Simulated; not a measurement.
**V_Al (−1) in a 64-atom cell of AlH3 (R-3c)**

Wanted: the geometry of V_Al at charge −1 in AlH3 (R-3c), and the states that it brings. We take a cell of 64 host atoms with 1 Al taken out.

Calculated with an electronic-structure code; plane-wave PAW DFT, PBEsol; relaxation and single points of a defect supercell at fixed charge in a uniform background.

## 1. Starting point

The cell holds 63 atoms: 15 Al and 48 H. Cell: a = 9.317 Å, b = 9.317 Å, c = 9.317 Å, α = 55.6°, β = 55.6°, γ = 55.6°. It derives from AlH3 (space group R-3c). Nearest the centre at fractional (0.500, 0.500, 0.500): H23 at 1.72 Å, H28 at 1.72 Å, H38 at 1.72 Å, H13 at 1.72 Å, H56 at 1.72 Å, H43 at 1.72 Å, H39 at 3.09 Å, H21 at 3.09 Å. The cell carries charge −1.

As a file:

```xyz
63
Lattice="4.3455 2.5088 7.8505 -4.3455 2.5088 7.8505 0.0000 -5.0177 7.8505" Properties=species:S:1:pos:R:3 pbc="T T T"
Al    0.0000    0.0000    5.8878
Al    0.0000    0.0000    0.0000
H    -0.7552    1.2008    4.9065
H     1.4175    0.0536    4.9065
H     0.6623    1.2544    6.8691
H    -1.4175   -0.0536    6.8691
H     0.7552   -1.2008    6.8691
H    -0.6623   -1.2544    4.9065
Al    0.0000   -2.5088    9.8131
Al    0.0000   -2.5088    3.9252
H    -0.7552   -1.3081    8.8318
H     1.4175   -2.4552    8.8318
H     0.6623   -1.2544   10.7944
H    -1.4175   -2.5625   10.7944
H     0.7552   -3.7096   10.7944
H    -0.6623   -3.7633    8.8318
Al   -2.1727    1.2544    9.8131
Al   -2.1727    1.2544    3.9252
H    -2.9279    2.4552    8.8318
H    -0.7552    1.3081    8.8318
H    -1.5104    2.5088   10.7944
H    -3.5902    1.2008   10.7944
H    -1.4175    0.0536   10.7944
H    -2.8350    0.0000    8.8318
Al   -2.1727   -1.2544   13.7383
Al   -2.1727   -1.2544    7.8505
H    -2.9279   -0.0536   12.7570
H    -0.7552   -1.2008   12.7570
H    -1.5104    0.0000   14.7196
H    -3.5902   -1.3081   14.7196
H    -1.4175   -2.4552   14.7196
H    -2.8350   -2.5088   12.7570
Al    2.1727    1.2544    9.8131
Al    2.1727    1.2544    3.9252
H     1.4175    2.4552    8.8318
H     3.5902    1.3081    8.8318
H     2.8350    2.5088   10.7944
H     0.7552    1.2008   10.7944
H     2.9279    0.0536   10.7944
H     1.5104    0.0000    8.8318
Al    2.1727   -1.2544   13.7383
Al    2.1727   -1.2544    7.8505
H     1.4175   -0.0536   12.7570
H     3.5902   -1.2008   12.7570
H     2.8350    0.0000   14.7196
H     0.7552   -1.3081   14.7196
H     2.9279   -2.4552   14.7196
H     1.5104   -2.5088   12.7570
Al    0.0000    2.5088   13.7383
Al    0.0000    2.5088    7.8505
H    -0.7552    3.7096   12.7570
H     1.4175    2.5625   12.7570
H     0.6623    3.7633   14.7196
H    -1.4175    2.4552   14.7196
H     0.7552    1.3081   14.7196
H    -0.6623    1.2544   12.7570
Al    0.0000    0.0000   17.6635
H    -0.7552    1.2008   16.6822
H     1.4175    0.0536   16.6822
H     0.6623    1.2544   18.6448
H    -1.4175   -0.0536   18.6448
H     0.7552   -1.2008   18.6448
H    -0.6623   -1.2544   16.6822
```

Screening for the image-charge correction: ε∞ = (4.97, 4.97, 5.17), ε0 = (11.61, 11.61, 14.44), computed on the host (DFPT, PBEsol).

The cell's shortest repeat is 8.7 Å.

The total moment is held at 2 μB.

## 2. Relaxation, PBEsol

Each atom starts 0.05 Å or so off its site in a random direction: a symmetric start keeps its symmetry, and would miss off-centre moves and Jahn–Teller distortions. Forces are taken at the zone centre alone. The cell holds 1 electron more than the neutral one, with a uniform background that keeps it neutral on the whole. The moment is locked at 2 μB to get this spin state; other moments, where tried, are runs of their own.

Input file qm1_M2.relax/input.yaml:

```yaml
crystal:
  lattice:
    - [2.17272665, 1.25442433, 3.92522727]
    - [-2.17272665, 1.25442433, 3.92522727]
    - [0.0, -2.50884862, 3.92522728]
  atoms:
    - { symbol: Al, position: [0.5, 0.5, 0.5] }
    - { symbol: Al, position: [0.0, 0.0, 0.0] }
    - { symbol: H, position: [0.40241194, 0.75, 0.09758806] }
    - { symbol: H, position: [0.75, 0.09758806, 0.40241194] }
    - { symbol: H, position: [0.90241194, 0.59758806, 0.25] }
    - { symbol: H, position: [0.25, 0.90241194, 0.59758806] }
    - { symbol: H, position: [0.59758806, 0.25, 0.90241194] }
    - { symbol: H, position: [0.09758806, 0.40241194, 0.75] }
  supercell: [2, 2, 2]
  defects: [{ vacancy: 57 }]
total_charge: -1
basis:
  ecutwfc: 420
  xc_grid: 2
hamiltonian:
  xc: pbesol
kpoints:
  mp_grid: { grid: [1, 1, 1] }
magnetization:
  spin_polarized: true
  initial_magnetization: 2
  spin_locking: { lock_magnetization: hard }
scf:
  occupations: { method: fixed }
  max_iter: 100
output:
  forces: true
  charged_corrections:
    epsilon: [4.97, 4.97, 5.17]
    static_epsilon: [11.61, 11.61, 14.44]
relax:
  f_tol: 0.01
  max_steps: 80
  random_displacement: { amplitude: 0.05, seed: 2642 }
checkpoint:
  write: "../qm1_M2.relax.run"
  compress: false
  write_wavefunctions: true
  write_every: 100000
```

The run is started by

```sh
dft run input.yaml --threads 2 --pin off --max-ram 3768MiB --backend cpu --events-out ev --progress --plain --runs-dir out
```

Numbers of over 12 decimals in the logs are rounded to 6 here.

Output:

```text
[... repeated set-up lines and file paths are left out, and long positions are rounded to six places ...]
Engine: dft, aarch64-unknown-linux-gnu
Pseudopotentials: kind: paw
Pseudopotential: Al, paw, valence charge 3, recommended cutoff 420 eV (normal), Al.paw
Pseudopotential: H, paw, valence charge 1, recommended cutoff 420 eV (normal), H.paw
Functional definition: PBEsol
  exchange = pbesol_x
  correlation = pbesol_c
Crystal: 63 atoms, lattice volume = 513.518 Å³
Basis set: ecut = 420 eV, 10017 PW (Γ), exchange–correlation on 128×128×128 points (8 copies of the dense FFT grid, shifted against one another)
Bands: 111, of which v1, the nominal top of the filled ones, is band 47 counted from 1 (46 counted from 0)
Symmetry: 1 space group operations
k-points: 1
Non-local potential: Al, projectors of the file, l = 0: 2, l = 1: 2, l = 2: 1
Non-local potential: H, projectors of the file, l = 0: 2, l = 1: 1
PAW form: soft (Blöchl's): semilocal exchange-correlation on the pseudo side does not see the compensation charge
PAW frozen core: Al, regenerated for the run's functional, and the local potential with it (the file was generated under x = pbe(κ = 0.804, μ = 0.219515), c = pbe(β = 0.066725))
PAW one-centre angular grid: Al, 110 points (default); XC on 64 Gauss nodes
PAW one-centre angular grid: H, 110 points (default); XC on 64 Gauss nodes
Initial density: superposition of atomic densities (chi_scale 0.1, normalization cell, long waves kept (reshape's long-wave potential 0.05 eV rms))
Starting moments: Σ|m| = 2 μB on 63 of 63 sites
Initial wavefunctions: pseudopotential atomic-orbital guess
Functional: x = pbesol(κ = 0.804, μ = 0.123457), c = pbesol(β = 0.046)
SCF iter   1: F=—  HF=-8616.450667 eV  |F-HF|=—  |Δ(HF+E_count)|=         —  Δρ=4.16e-2 (↑4.15e-2 ↓4.16e-2)  dr2=2.63e1  dr2_m=2.26e-1  M=2.000 μB ∫|m|=2.027 μB  β_m=0.30  ethr=3.10e-3  ⟨swp⟩=6.0  Hψ=800  notcnv=0  defer=112
preconditioner: auto → Resta (q_TF=auto, 2.056 Å⁻¹)  ε∞=2.8  [insulator: Δε(μ)=0.457 eV  Ē_g=11.846 eV  n_scr=70 (ndim 8)  ℏωp=15.9 eV  f_vac=0.000  ε∞_Penn≈2.8]
spin=Collinear: Resta preconditioning applied to the charge; magnetization (m = ρ↑ − ρ↓) channel mixes plain (no charge-response kernel on spin).
SCF iter   2: F=—  HF=-8612.104555 eV  |F-HF|=—  |Δ(HF+E_count)|=    4.35e0  Δρ=2.85e-2 (↑2.85e-2 ↓2.80e-2)  dr2=1.23e1  dr2_m=8.92e-2  M=2.000 μB ∫|m|=2.029 μB  β_m=0.61  ethr=3.10e-3  ⟨swp⟩=3.0  Hψ=302  notcnv=0  defer=117
SCF iter   3: F=—  HF=-8608.540685 eV  |F-HF|=—  |Δ(HF+E_count)|=    3.56e0  Δρ=1.49e-2 (↑3.75e-3 ↓1.49e-2)  dr2=3.73e0  dr2_m=1.97e-1  M=2.000 μB ∫|m|=2.108 μB  β_m=0.49  ethr=3.10e-3  ⟨swp⟩=2.0  Hψ=213  notcnv=0  defer=119
SCF iter   4: F=—  HF=-8607.989418 eV  |F-HF|=—  |Δ(HF+E_count)|=   5.51e-1  Δρ=4.31e-3 (↑1.98e-3 ↓4.31e-3)  dr2=2.53e-1  dr2_m=1.65e-2  M=2.000 μB ∫|m|=2.087 μB  β_m=0.74  ethr=3.10e-3  ⟨swp⟩=1.0  Hψ=238  notcnv=0  defer=112
SCF iter   5: F=—  HF=-8608.014367 eV  |F-HF|=—  |Δ(HF+E_count)|=   2.49e-2  Δρ=4.53e-3 (↑6.12e-4 ↓4.53e-3)  dr2=3.13e-1  dr2_m=2.04e-2  M=2.000 μB ∫|m|=2.101 μB  β_m=0.74  ethr=2.70e-4  ⟨swp⟩=2.5  Hψ=169  notcnv=0  defer=123
SCF iter   6: F=—  HF=-8607.993951 eV  |F-HF|=—  |Δ(HF+E_count)|=   2.04e-2  Δρ=1.98e-3 (↑2.43e-4 ↓1.98e-3)  dr2=5.79e-2  dr2_m=3.94e-3  M=2.000 μB ∫|m|=2.100 μB  β_m=0.58  ethr=2.70e-4  ⟨swp⟩=1.5  Hψ=115  notcnv=0  defer=112
SCF iter   7: F=—  HF=-8607.989698 eV  |F-HF|=—  |Δ(HF+E_count)|=   4.25e-3  Δρ=7.01e-4 (↑1.32e-4 ↓7.01e-4)  dr2=8.06e-3  dr2_m=5.11e-4  M=2.000 μB ∫|m|=2.100 μB  β_m=0.53  ethr=6.16e-5  ⟨swp⟩=2.0  Hψ=118  notcnv=0  defer=115
SCF iter   8: F=—  HF=-8607.989195 eV  |F-HF|=—  |Δ(HF+E_count)|=   5.03e-4  Δρ=1.09e-4 (↑5.26e-5 ↓1.09e-4)  dr2=2.21e-4  dr2_m=1.20e-5  M=2.000 μB ∫|m|=2.100 μB  β_m=0.71  ethr=8.58e-6  ⟨swp⟩=1.0  Hψ=174  notcnv=0  defer=117
SCF iter   9: F=—  HF=-8607.989388 eV  |F-HF|=—  |Δ(HF+E_count)|=   1.93e-4  Δρ=4.96e-5 (↑1.54e-5 ↓4.96e-5)  dr2=3.95e-5  dr2_m=2.36e-6  M=2.000 μB ∫|m|=2.101 μB  β_m=0.59  ethr=2.35e-7  ⟨swp⟩=1.5  Hψ=171  notcnv=0  defer=112
SCF iter  10: F=—  HF=-8607.989387 eV  |F-HF|=—  |Δ(HF+E_count)|=   4.98e-7  Δρ=1.63e-5 (↑7.88e-6 ↓1.63e-5)  dr2=3.96e-6  dr2_m=2.90e-7  M=2.000 μB ∫|m|=2.101 μB  β_m=0.57  ethr=4.20e-8  ⟨swp⟩=2.0  Hψ=119  notcnv=0  defer=112
SCF iter  11: F=—  HF=-8607.989387 eV  |F-HF|=—  |Δ(HF+E_count)|=   2.90e-7  Δρ=5.41e-6 (↑2.74e-6 ↓5.41e-6)  dr2=3.47e-7  dr2_m=4.35e-8  M=2.000 μB ∫|m|=2.101 μB  β_m=0.70  ethr=2.66e-9  ⟨swp⟩=3.5  Hψ=406  notcnv=0
SCF iter  12: F=-8607.989387 eV  HF=-8607.989387 eV  |F-HF|=4.73e-9  |Δ(HF+E_count)|=   6.28e-8  Δρ=1.27e-6 (↑5.43e-7 ↓1.27e-6)  dr2=1.60e-8  dr2_m=2.75e-9  M=2.000 μB ∫|m|=2.101 μB  ethr=3.69e-10  ⟨swp⟩=2.5  Hψ=325  notcnv=0
SCF 1 converged in 12 iterations: F = -8607.989387 eV  dr2 = 1.60e-8
  greatest PAW one-centre occupation: 0.394 electrons in one spin orbital (limit 2), on the Al atom at site 40 (counted from 0), in its partial waves of l = 0
relax step   1: F+E_penalty+E_count = -8607.98938737 eV  Δ(F+E_penalty+E_count) = +0.000e0 eV  max|allowed force component| = 1.298e0 eV/Å  Δτ_max = 0.0000 Å  (12 SCF iters, dr2 threshold 2.50e-6 eV, accepted)
[... the SCF cycles and remarks between the steps are left out from here to the last step ...]
relax step   2: F+E_penalty+E_count = -8608.81971138 eV  Δ(F+E_penalty+E_count) = -8.303e-1 eV  max|allowed force component| = 4.489e-1 eV/Å  Δτ_max = 0.1950 Å  (7 SCF iters, dr2 threshold 1.00e-4 eV, accepted)
relax step   3: F+E_penalty+E_count = -8608.99091463 eV  Δ(F+E_penalty+E_count) = -1.712e-1 eV  max|allowed force component| = 1.097e-1 eV/Å  Δτ_max = 0.1643 Å  (7 SCF iters, dr2 threshold 1.26e-5 eV, accepted)
relax step   4: F+E_penalty+E_count = -8609.03486516 eV  Δ(F+E_penalty+E_count) = -4.395e-2 eV  max|allowed force component| = 7.362e-2 eV/Å  Δτ_max = 0.2000 Å  (8 SCF iters, dr2 threshold 7.52e-7 eV, accepted)
relax step   5: F+E_penalty+E_count = -8609.05660251 eV  Δ(F+E_penalty+E_count) = -2.174e-2 eV  max|allowed force component| = 8.511e-2 eV/Å  Δτ_max = 0.1275 Å  (8 SCF iters, dr2 threshold 3.39e-7 eV, accepted)
relax step   6: F+E_penalty+E_count = -8609.08522074 eV  Δ(F+E_penalty+E_count) = -2.862e-2 eV  max|allowed force component| = 1.288e-1 eV/Å  Δτ_max = 0.1958 Å  (7 SCF iters, dr2 threshold 3.26e-6 eV, accepted)
relax step   7: F+E_penalty+E_count = -8609.16645146 eV  Δ(F+E_penalty+E_count) = -8.123e-2 eV  max|allowed force component| = 3.121e-1 eV/Å  Δτ_max = 0.1936 Å  (6 SCF iters, dr2 threshold 1.66e-5 eV, accepted)
[...]
relax step  18: F+E_penalty+E_count = -8610.97454346 eV  Δ(F+E_penalty+E_count) = -3.053e-2 eV  max|allowed force component| = 1.737e-1 eV/Å  Δτ_max = 0.2000 Å  (6 SCF iters, dr2 threshold 1.00e-4 eV, accepted)
relax step  19: F+E_penalty+E_count = -8610.97913655 eV  Δ(F+E_penalty+E_count) = -4.593e-3 eV  max|allowed force component| = 1.961e-1 eV/Å  Δτ_max = 0.1591 Å  (6 SCF iters, dr2 threshold 1.89e-6 eV, accepted)
relax step  20: F+E_penalty+E_count = -8610.99585819 eV  Δ(F+E_penalty+E_count) = -1.672e-2 eV  max|allowed force component| = 6.680e-2 eV/Å  Δτ_max = 0.1620 Å  (6 SCF iters, dr2 threshold 2.40e-6 eV, accepted)
relax step  21: F+E_penalty+E_count = -8610.96688381 eV  Δ(F+E_penalty+E_count) = +2.897e-2 eV  max|allowed force component| = 2.462e-1 eV/Å  Δτ_max = 0.2000 Å  (7 SCF iters, dr2 threshold 5.18e-7 eV, rejected (line search))
relax step  22: F+E_penalty+E_count = -8611.00158464 eV  Δ(F+E_penalty+E_count) = -5.726e-3 eV  max|allowed force component| = 1.700e-1 eV/Å  Δτ_max = 0.0985 Å  (7 SCF iters, accepted)
relax step  23: F+E_penalty+E_count = -8610.95735138 eV  Δ(F+E_penalty+E_count) = +4.423e-2 eV  max|allowed force component| = 2.659e-1 eV/Å  Δτ_max = 0.0944 Å  (6 SCF iters, dr2 threshold 3.35e-6 eV, rejected (line search))
relax step  24: F+E_penalty+E_count = -8611.00377908 eV  Δ(F+E_penalty+E_count) = -2.194e-3 eV  max|allowed force component| = 7.676e-2 eV/Å  Δτ_max = 0.0292 Å  (7 SCF iters, accepted)
relax step  25: F+E_penalty+E_count = -8611.00449654 eV  Δ(F+E_penalty+E_count) = -7.175e-4 eV  max|allowed force component| = 6.098e-2 eV/Å  Δτ_max = 0.0500 Å  (6 SCF iters, dr2 threshold 1.20e-6 eV, accepted)
relax step  26: F+E_penalty+E_count = -8611.00546858 eV  Δ(F+E_penalty+E_count) = -9.720e-4 eV  max|allowed force component| = 1.733e-2 eV/Å  Δτ_max = 0.0146 Å  (5 SCF iters, dr2 threshold 7.58e-7 eV, accepted)
relax step  27: F+E_penalty+E_count = -8611.00556100 eV  Δ(F+E_penalty+E_count) = -9.242e-5 eV  max|allowed force component| = 1.671e-2 eV/Å  Δτ_max = 0.0126 Å  (5 SCF iters, accepted)
relax step  28: F+E_penalty+E_count = -8611.00562196 eV  Δ(F+E_penalty+E_count) = -6.097e-5 eV  max|allowed force component| = 1.374e-2 eV/Å  Δτ_max = 0.0086 Å  (4 SCF iters, accepted)
relax step  29: F+E_penalty+E_count = -8611.00563804 eV  Δ(F+E_penalty+E_count) = -1.608e-5 eV  max|allowed force component| = 1.779e-3 eV/Å  Δτ_max = 0.0032 Å  (4 SCF iters, dr2 threshold 1.28e-7 eV, accepted)
iter 1 solved again at ethr=1.48e-12 eV; its pass at ethr=3.10e-3 eV (dr2=1.39e-9 eV) is discarded
SCF iter   1: F=—  HF=-8611.005638 eV  |F-HF|=—  |Δ(HF+E_count)|=         —  Δρ=2.41e-7 (↑2.41e-7 ↓2.39e-7)  dr2=1.40e-9  dr2_m=2.52e-11  M=2.000 μB ∫|m|=2.110 μB  β_m=0.30  ethr=1.48e-12  ⟨swp⟩=1.0  Hψ=544  notcnv=0  defer=114
SCF iter   2: F=-8611.005638 eV  HF=-8611.005638 eV  |F-HF|=3.18e-10  |Δ(HF+E_count)|=  2.42e-10  Δρ=1.82e-7 (↑1.82e-7 ↓1.81e-7)  dr2=7.94e-10  dr2_m=1.37e-11  M=2.000 μB ∫|m|=2.110 μB  ethr=1.48e-12  ⟨swp⟩=1.5  Hψ=231  notcnv=0
SCF 30 converged in 2 iterations: F = -8611.005638 eV  dr2 = 7.94e-10
relax step  30: F+E_penalty+E_count = -8611.00563804 eV  Δ(F+E_penalty+E_count) = -1.019e-10 eV  max|allowed force component| = 1.779e-3 eV/Å  Δτ_max = 0.0000 Å  (2 SCF iters, accepted)
NSCF: frozen V_eff on 1 k-points
the band table was solved once a step of the walk had ended and its energy, with any forces and stress, was formed, with the checks that follow a solve (1552 applications of the Hamiltonian). They found nothing against the state; [...]
SCF converged after 2 iterations
Magnetization: 2.0000 μB (48.0000 up, 46.0000 down)
Absolute magnetization: 2.1101 μB (∫|ρ↑−ρ↓|, with the PAW one-centre terms)
Spin contamination: 0.0035 ħ² per cell (⟨S²⟩ above its minimum at these occupations)
Per-site moments (μB) at R_I (Å): [(0.015777, 0.710775), (0.017229, 0.698362), (0.00177571, 0.712542), [... 60 left out ...]
Free energy (F): -8611.005638 eV
Harris-Foulkes:  -8611.005638 eV  (|F-HF|=3.18e-10)
Internal energy: -8611.005638 eV  (E = F + TS)
E sigma→0 (E₀):  -8611.005638 eV
Fermi energy:    3.526412 (↑ 3.526412, ↓ 1.410586) eV
--- Per-component energies (eV) ---
  E_band       = -183.993774
  E_kinetic    = 1025.668662
  E_local      = -714.763498  (includes V_loc(G=0)·N_el)
  E_nonlocal   = 220.545244
  E_hartree    = 186.772383
  E_xc         = -1025.767823
  E_vxc        = -1004.442808  (∫ρ·V_xc dr)
  E_paw        = -6844.801096  (= ΣΔE_a)
  E_vpaw       = -84.486487  (= ΣTr[D̂ρ^β])
  E_aug_tail   = -0.059548  (compensation charges beyond the density's cutoff)
  E_ewald      = -1458.887047
  E_core_change = 0.287085  (= ΣΔE_core)
  E_smearing   = -0.000000  (= −TS)
  E_closure    = 0.000000  (closes the sum)
  E_deformation_potential = -10.170737  (in the stress; not in F)
  Σ components = -8611.005638   (vs F -8611.005638, Δ=0.00e0)
--- Forces (eV/Å), atoms counted from 1 ---
  atom   1  Al     0.00102680     0.00023066    -0.00049452
  atom   2  Al     0.00014588     0.00155373    -0.00032396
  [... 10 atoms left out ...]
  atom  13  H      0.00060815     0.00028648     0.00057089
  atom  14  H      0.00036909    -0.00007402     0.00000176
  [... 6 atoms left out ...]
  atom  21  H      0.00008582     0.00071417     0.00027923
  [... 1 atom left out ...]
  atom  23  H      0.00025174    -0.00019610     0.00076042
  [... 3 atoms left out ...]
  atom  27  H      0.00026495    -0.00011876     0.00036450
  atom  28  H      0.00028620     0.00009388    -0.00035342
  [... 9 atoms left out ...]
  atom  38  H     -0.00041682     0.00039276    -0.00151343
  atom  39  H      0.00104052    -0.00029892    -0.00025669
  [... 3 atoms left out ...]
  atom  43  H     -0.00030843    -0.00100892     0.00133746
  [... 12 atoms left out ...]
  atom  56  H     -0.00040666     0.00082145    -0.00123424
  [... 7 atoms left out ...]
  max |Σ_I F_I| component: 8.98e-6 eV/Å
--- Charged-cell corrections in eV (Makov–Payne, q = -1.000 e, ε = [11.610, 11.610, 14.440]) ---
  F (periodic)     = -8611.005638  (uncorrected; the corrections below are reported, never added to it)
  E_corr1          = +0.207983  (monopole, q²α_M/2ε̄L, of the cell on which ε is isotropic)
  F Makov-Payne    = -8610.797655  (F + E_corr1; no measured alignment; for a localised charge, not one spread in a band: unchecked)
  no potential alignment in this run, which stands beside a crystal: run the host's input off dft write-host-input, and read the two finished runs by dft place-levels (neither reads a slab, a wire or a sheet, whose cell leaves a vacuum)
--- Band table (eV) ---
  k-point 0 ↑: bands = ["-7.8601", "-6.0413", "-5.7409", "-5.5909", [... 103 left out ...] "12.6782", "12.7800", "12.8939", "13.0101"]
  k-point 0 ↓: bands = ["-7.7791", "-5.9865", "-5.6366", "-5.4999", [... 103 left out ...] "12.7600", "12.9097", "13.0294", "13.1281"]
--- Relaxed structure (30 steps of the walk, 27 accepted, 0 SCFs on fresh bases) ---
  F+E_penalty+E_count = -8611.00563804 eV   max|allowed force component| = 1.779e-3 eV/Å
  atoms:
    - { symbol: Al, position: [0.243458, 0.249443, 0.252565] }
    - { symbol: Al, position: [-0.004674, 0.021897, -0.025675] }
    [... 10 atoms left out ...]
    - { symbol: H, position: [0.450003, 0.290691, 0.627537] }
    - { symbol: H, position: [0.110595, 0.457002, 0.798436] }
    [... 6 atoms left out ...]
    - { symbol: H, position: [0.449478, 0.791925, 0.133620] }
    [... 1 atom left out ...]
    - { symbol: H, position: [0.523810, 0.723496, 0.329045] }
    [... 3 atoms left out ...]
    - { symbol: H, position: [0.198570, 0.881095, 0.552560] }
    - { symbol: H, position: [0.365444, 0.544796, 0.712347] }
    [... 9 atoms left out ...]
    - { symbol: H, position: [0.685817, 0.378084, 0.414035] }
    - { symbol: H, position: [0.812930, 0.088159, 0.449245] }
    [... 3 atoms left out ...]
    - { symbol: H, position: [0.705248, 0.367449, 0.500953] }
    [... 12 atoms left out ...]
    - { symbol: H, position: [0.528272, 0.695977, 0.423544] }
    [... 7 atoms left out ...]
```

Wall time 2.6 min (2 threads of Arm Neoverse V1, shared host); peak memory 0.7 GiB.

Relaxation path (22 of 30):

```tsv
step	energy less that of the first step (eV)	largest force component (eV/Å)
1	0.0000	1.2982
2	-0.8303	0.4489
4	-1.0455	0.0736
5	-1.0672	0.0851
7	-1.1771	0.3121
8	-1.4320	0.5850
9	-1.8308	0.4596
11	-2.0471	0.7597
12	-2.2542	0.8995
13	-2.5066	0.8350
15	-2.8054	0.5557
16	-2.8903	0.8449
18	-2.9852	0.1737
19	-2.9898	0.1961
20	-3.0065	0.0668
22	-3.0122	0.1700
23	-2.9680	0.2659
24	-3.0144	0.0768
26	-3.0161	0.0173
27	-3.0162	0.0167
29	-3.0163	0.0018
30	-3.0163	0.0018
```

Relaxation steps 10, 21, 23 were tried and not accepted.

The atoms that moved most (Å, from the sites as typed, ahead of the random displacement, the mean shift of all atoms taken out):

```tsv
atom	dx	dy	dz	length
H23	0.551	1.420	1.582	2.196
H38	0.584	-0.614	0.809	1.171
H43	0.052	0.227	-0.402	0.465
H56	-0.065	-0.313	0.180	0.367
Al17	-0.106	0.207	-0.232	0.328
H39	0.223	-0.052	-0.193	0.299
H19	-0.041	0.217	-0.110	0.247
Al49	0.049	0.180	0.117	0.220
```

The largest force component ends at 0.0018 eV/Å, within the tolerance of 0.01 eV/Å. The energy fell by 3.02 eV, counted from the randomly displaced start.

The atoms nearest to the centre after the run:

```tsv
atom	distance (Å)
H38	1.473
H43	1.588
H56	1.665
H28	1.789
H13	1.793
H23	1.816
H48	3.020
H21	3.025
H52	3.049
Al41	3.075
```

Among the atoms that came to bonding distance: H43–H38 0.87 Å (from 2.42); H23–H56 0.79 Å (from 2.42).

(Part 1 of 2 ends here.)

[Logs are printed without paths, hosts, clocks, repeated set-up lines and the standing remarks that a program may print on its own settings, such as how far it seeks lower states.]

[Hosts, paths, dates, database ids (printed as entryN), source tags and the programs' standing remarks are cut or masked in the printed files.]

[A defect's name tells the site on which it was built; relaxed atoms can leave that site.]

[For some hosts the program warned that the k-mesh of the response run may be too coarse for force constants and the static dielectric constant; such warnings are not shown here.]
